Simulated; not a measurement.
# The vacancy V_N in AlN (F-43m) at charge +2, part 2 of 2

How does the lattice of AlN (F-43m) respond to V_N at charge +2, and which states lie at the filling edge? The model is a cell of 96 host atoms with 1 N taken out.

Plane-wave PAW DFT, r2SCAN; relaxation and single points of a defect supercell at fixed charge in a uniform background.

So far: Starting point; Relaxing the atoms, r2SCAN.

## (3) Levels and charges at this geometry

Level of this step: plane-wave PAW DFT, r2SCAN; single point of a charged defect supercell on the structure relaxed with r2SCAN; PAW set soft_1.

The relaxed structure is kept and the sampling changed to a 2×2×2 shifted mesh. This run also reports how far each state near the gap is spread, and the spin density at the nuclei.

The sampling is now a 2×2×2 shifted mesh.

Input file qp2_M1.point/input.yaml:

```yaml
crystal:
  checkpoint: "../qp2_M1.relax.run"
  host: checkpoint
total_charge: 2
basis:
  ecutwfc: 500
  xc_grid: 2
hamiltonian:
  xc: r2scan
  pseudopotentials: { kind: paw, paw: { folder: soft_1 } }
kpoints:
  mp_grid: { grid: [2, 2, 2], shift: [0.5, 0.5, 0.5] }
magnetization:
  spin_polarized: true
  initial_magnetization: 1
  spin_locking: { lock_magnetization: hard }
scf:
  occupations: { method: fermi_dirac, width: 0.01 }
  max_iter: 80
output:
  forces: true
  eigenvalues: true
  charged_corrections:
    epsilon: 4.64
    static_epsilon: 8.51
    defect_position: [0.416667, 0.5625, 0.5625]
  eigenstates: { localisation: true }
  populations: true
  efg: {}
checkpoint:
  read: "../qp2_M1.relax.run"
  write: "../qp2_M1.point.run"
  compress: false
  write_wavefunctions: false
  write_every: 100000
```

On the command line:

```console
$ dft run input.yaml --threads 4 --pin off --max-ram 15073MiB --backend cpu --events-out ev --progress --plain --runs-dir out
```

Numbers of over 12 decimals in the logs are rounded to 6 here.

Log:

```text
[...]
crystal.checkpoint: the structure is that of <dir>, a `relax` run, at its step 7: its result, under r2scan at a charge of 2 e; 95 atoms read, 0 with a starting moment; crystal.structure_sha256 for this input is
[...]
Crystal: 95 atoms, lattice volume = 1001.070 Å³
Basis set: ecut = 500 eV, 25403 PW (Γ), exchange–correlation on 144×192×192 points (8 copies of the dense FFT grid, shifted against one another)
Bands: 284, of which v1, the nominal top of the filled ones, is band 189 counted from 1 (188 counted from 0)
Symmetry: 1 space group operations
[...]
k-points: 4 of 8 (time reversal used)
[...]
Stability of the state it starts from, as read at its close in the collinear treatment: not read, because the mixer in use, unlike msr1, does not test its closes by its own steps (another_mixer); its run was given moments
Starting moments: Σ|m| = 1 μB on 95 of 95 sites; this step starts from the density that it was given
[...]
SCF iter   8: F=-44192.110151 eV  HF=-44192.110151 eV  |F-HF|=8.15e-10  |Δ(HF+E_count)|=   3.80e-8  Δρ=7.72e-7 (↑7.68e-7 ↓7.72e-7)  dr2=1.72e-8  dr2_τ=1.53e-10  dr2_m=3.20e-10  M=1.000 μB ∫|m|=1.101 μB  ethr=2.65e-11  ⟨swp⟩=21.1  Hψ=13030  notcnv=0
SCF 1 converged in 8 iterations: F = -44192.110151 eV  dr2 = 1.72e-8
[...]
this state was not tested for a lower state beside it, because the mixer in use, unlike msr1, does not test its closes by its own steps (another_mixer; see scf.mixing.algorithm and scf.lower_state_search)
SCF converged after 8 iterations
Magnetization: 1.0000 μB (189.0000 up, 188.0000 down)
Absolute magnetization: 1.1039 μB (∫|ρ↑−ρ↓|, with the PAW one-centre terms)
[...]
Per-site moments (μB) at R_I (Å): [(-2.567626647576892e-6, 0.780399), (-2.1946969379976538e-5, 0.777855), (-9.143497857535514e-6, 0.777855), [... 92 left out ...]
Free energy (F): -44192.110151 eV
[...]
Internal energy: -44192.110151 eV  (E = F + TS)
E sigma→0 (E₀):  -44192.110151 eV
Fermi energy:    7.851117 (↑ 8.985898, ↓ 7.584390) eV
[...]
--- Forces (eV/Å), atoms counted from 1 ---
  atom   1  Al     0.01400373    -0.00217313    -0.00111341
  atom   2  N     -0.01589399     0.00120575     0.00259706
  [... 19 atoms left out ...]
  atom  22  N     -0.01398364    -0.00043748     0.00365550
  [... 23 atoms left out ...]
  atom  46  N     -0.01115523    -0.00857163    -0.01479453
  [... 5 atoms left out ...]
  atom  52  N     -0.01014532    -0.01807269    -0.00433971
  atom  53  Al     0.02421901     0.00600739    -0.00040163
  atom  54  Al    -0.00812402    -0.00722244     0.00822513
  [... 4 atoms left out ...]
  atom  59  N     -0.00495152    -0.00254734     0.00863203
  atom  60  Al    -0.00455327     0.01190203    -0.01038278
  [... 22 atoms left out ...]
  atom  83  N     -0.02225959     0.00346547     0.02323085
  atom  84  Al     0.03294832    -0.00649769    -0.01198307
  atom  85  N     -0.01989076     0.01122196     0.01509705
  [... 10 atoms left out ...]
  max |Σ_I F_I| component: 1.08e-2 eV/Å
--- PAW observables at the nuclei: V_zz in 10²¹ V/m², potentials from the cell's mean, atoms counted from 1 ---
  [... 42 lines on atoms farther from the defect left out ...]
  atom  22  N  V_zz =    +0.977441   η = 0.6704   by run symmetry: allowed
            electrostatic potential = -516.094158 V   contact ρ = 1411.213463 e/Å³   contact ρ_s (e/Å³): all electrons +0.076139, valence +0.102891
  [... 46 lines on atoms farther from the defect left out ...]
  atom  46  N  V_zz =    +0.958866   η = 0.6142   by run symmetry: allowed
[...]
atom  52  N  V_zz =    +0.957505   η = 0.6148   by run symmetry: allowed
[...]
atom  53  Al V_zz =    +7.714935   η = 0.0302   by run symmetry: allowed
[...]
atom  54  Al V_zz =    +7.877992   η = 0.0091   by run symmetry: allowed
[...]
atom  59  N  V_zz =    +0.938322   η = 0.6412   by run symmetry: allowed
[...]
atom  60  Al V_zz =    +7.877756   η = 0.0101   by run symmetry: allowed
[...]
atom  83  N  V_zz =    +0.965498   η = 0.6232   by run symmetry: allowed
[...]
atom  84  Al V_zz =    +7.738794   η = 0.0306   by run symmetry: allowed
[...]
atom  85  N  V_zz =    +0.972915   η = 0.6926   by run symmetry: allowed
[...]
--- Charged-cell corrections in eV (Makov–Payne, q = +2.000 e, ε = 4.640 of the electrons, 8.510 with the ions) ---
[...]
E_corr1          = +1.767679  (monopole, q²α_M/2εL)
  F Makov-Payne    = n/a  (the rows are of the electrons' constant alone; dft place-levels tells what screens the charge)
[...]
--- Band table (eV; the first three rows and the last of 8) ---
[...]
[... further k-points left out ...]
--- Löwdin populations: 95 sites ---
  site symbol       q [e]    m [muB]
     0     Al      1.8772     0.0000
     1      N      6.0382    -0.0000
  [... 19 atoms left out ...]
    21      N      6.0301     0.0252
  [... 23 atoms left out ...]
    45      N      6.0296     0.0263
  [... 5 atoms left out ...]
    51      N      6.0297     0.0263
    52     Al      1.9523     0.1597
    53     Al      1.9471     0.1484
  [... 4 atoms left out ...]
    58      N      6.0298     0.0259
    59     Al      1.9473     0.1485
  [... 22 atoms left out ...]
    82      N      6.0291     0.0258
    83     Al      1.9516     0.1579
    84      N      6.0299     0.0251
  [... 10 atoms left out ...]
  spilling = 0.007944 (of n_electrons = 377.000000)
```

Elapsed: 5.3 min, on 4 threads of Arm Neoverse V2, shared host; peak memory 7.5 GiB; 20 min of CPU time.

The column dr2 measures how far the density is from self-consistency, as an energy; F and HF (Harris–Foulkes) agree once it is small.

Under r2SCAN at a 2×2×2 shifted mesh the largest force component on this structure is 0.03 eV/Å.

States next to the filling edge at the first k-point, on the run's own zero (eigenstates.tsv). The participation number counts the atoms that a state is spread over, of 95; bands count from 0.

| spin | band | energy (eV) | occupation | participation | largest share on | share |
| --- | --- | --- | --- | --- | --- | --- |
| down | 182 | 6.347 | 1.00 | 47.9 | N16 | 0.04 |
| down | 183 | 6.404 | 1.00 | 43.6 | N65 | 0.04 |
| down | 184 | 6.409 | 1.00 | 50.7 | N91 | 0.04 |
| down | 185 | 6.492 | 1.00 | 50.3 | N81 | 0.03 |
| down | 186 | 6.600 | 1.00 | 40.7 | N65 | 0.06 |
| down | 187 | 6.634 | 1.00 | 40.2 | N73 | 0.05 |
| down | 188 | 8.534 | 0.00 | 10.8 | Al53 | 0.15 |
| down | 189 | 10.898 | 0.00 | 83.6 | Al84 | 0.03 |
| down | 190 | 11.275 | 0.00 | 37.2 | Al84 | 0.09 |
| down | 191 | 11.538 | 0.00 | 19.7 | Al53 | 0.16 |
| down | 192 | 11.607 | 0.00 | 32.6 | Al60 | 0.10 |
| up | 183 | 6.399 | 1.00 | 42.6 | N65 | 0.05 |
| up | 184 | 6.403 | 1.00 | 50.1 | N91 | 0.04 |
| up | 185 | 6.486 | 1.00 | 49.8 | N81 | 0.04 |
| up | 186 | 6.598 | 1.00 | 40.3 | N65 | 0.06 |
| up | 187 | 6.631 | 1.00 | 39.7 | N73 | 0.05 |
| up | 188 | 7.045 | 1.00 | 13.6 | Al53 | 0.13 |
| up | 189 | 10.845 | 0.00 | 59.9 | Al84 | 0.07 |
| up | 190 | 11.006 | 0.00 | 20.6 | Al84 | 0.11 |
| up | 191 | 11.167 | 0.00 | 15.9 | Al53 | 0.18 |
| up | 192 | 11.235 | 0.00 | 11.4 | Al60 | 0.19 |
| up | 193 | 11.709 | 0.00 | 67.9 | Al84 | 0.05 |

Under r2SCAN at the first k-point of a 2×2×2 shifted mesh, the highest filled state is spin up, spread over 14 of 95 atoms, and the lowest empty one, 1.49 eV above it, is spin down, spread over 11 of 95 atoms.

Löwdin populations of the atoms near the centre, and their excess over far atoms of the same element, which can also hold differences between inequivalent host sites (the log counts sites from 0):

| atom | distance from the centre (Å) | electrons | excess |
| --- | --- | --- | --- |
| Al53 | 2.11 | 1.952 | 0.076 |
| Al84 | 2.11 | 1.952 | 0.075 |
| Al60 | 2.13 | 1.947 | 0.071 |
| Al54 | 2.13 | 1.947 | 0.071 |
| N85 | 3.08 | 6.030 | -0.007 |
| N52 | 3.08 | 6.030 | -0.008 |
| N83 | 3.08 | 6.029 | -0.008 |
| N59 | 3.09 | 6.030 | -0.008 |

The atoms' spheres hold 0.30 of the 1 μB, none over 0.03 μB.

Contact couplings A = (2/3) μ0 ge μB gN μN ρs / (2S h), for each element's most abundant magnetic isotope:

| atom | isotope | distance from the centre (Å) | contact spin density (e/Å³) | A (MHz) |
| --- | --- | --- | --- | --- |
| Al53 | 27Al | 2.11 | 0.164 | 28.3 |
| Al84 | 27Al | 2.11 | 0.157 | 27.2 |
| Al54 | 27Al | 2.13 | 0.118 | 20.4 |
| Al60 | 27Al | 2.13 | 0.118 | 20.3 |
| Al21 | 27Al | 4.76 | 0.0559 | 9.7 |
| Al37 | 27Al | 4.79 | 0.0271 | 4.7 |
| Al49 | 27Al | 4.79 | 0.0271 | 4.7 |
| Al51 | 27Al | 4.79 | 0.0271 | 4.7 |
| Al45 | 27Al | 4.79 | 0.0271 | 4.7 |
| Al35 | 27Al | 4.79 | 0.0242 | 4.2 |

From the caveats of place-levels on the r2SCAN run of this state at a 2×2×2 shifted mesh, each cut to its opening words:

- charge +2 (1 μB): it parts from the run at its places by a charge that spreads by about 1.5 Å along one vector (1.3 Å or more is wide), by its potential at epsilon 4.64, taken [...]
- charge +2 (1 μB): its alignment with the host at atomic sites is doubtful: the mean over the far sites moves by -0.0840 eV from their farther parts to their nearer, more than [...]
- charge +2 (1 μB): flagged: stability check not made

## (4) Outcome

```yaml
charge: +2
total_moment: 1.00 μB, locked in the input
energy_gained_in_the_first_finished_relaxation_of_this_state_as_set_up: 3.75 eV, from the randomly displaced start
largest_displacement_from_the_ideal_sites: 0.24 Å
atoms_nearest_to_the_centre: Al 2.11, Al 2.11, Al 2.13, Al 2.13, N 3.08, N 3.08, N 3.08, N 3.09, N 3.09, N 3.09, N 3.09, N 3.09, N 3.09, N 3.09 Å
correction_by_place_levels_image_charge_and_alignment_r2scan: 0.77 eV
highest_filled_state_at_the_first_k_point: spin up, spread over 14 of 95 atoms
lowest_empty_state_at_the_first_k_point: 1.49 eV above it, spin down, spread over 11 of 95 atoms
largest_contact_hyperfine_coupling: 28 MHz (27Al, Al53)
```

What this shows: At charge +2 the cell relaxes by 3.75 eV from its start (a figure that depends in part on that start) in its first finished relaxation; after the last one (r2SCAN) atoms stand up to 0.24 Å from the ideal sites; at the first k-point the highest filled state is spread over 14 of 95 atoms and the lowest empty one lies 1.49 eV above it. place-levels (r2SCAN) holds charge +2 at 1 μB, and puts (+3/+2) at -0.06 eV and (+2/+1) at 0.45 eV above the valence top, with a gap of 3.93 eV. The energy fell by 3.753 eV from the randomly displaced start; against the sites as typed, Al54 ends farthest off, by 0.24 Å, once the mean shift is taken out. Against a neutral run at the same places, place-levels reads the difference in charge as wide (1.52 Å where it is widest against the cell, wide from 1.31 Å); the carrier so read can be that of either run. What this leaves open: r2SCAN makes the gap too small and tends to spread out bound carriers.

[Logs are printed without paths, hosts, clocks, repeated set-up lines and the standing remarks that a program may print on its own settings, such as how far it seeks lower states.]

[Hosts, paths, dates, database ids (printed as entryN), source tags and the programs' standing remarks are cut or masked in the printed files.]

[A defect's name tells the site on which it was built; relaxed atoms can leave that site.]

[For some hosts the program warned that the k-mesh of the response run may be too coarse for force constants and the static dielectric constant; such warnings are not shown here.]
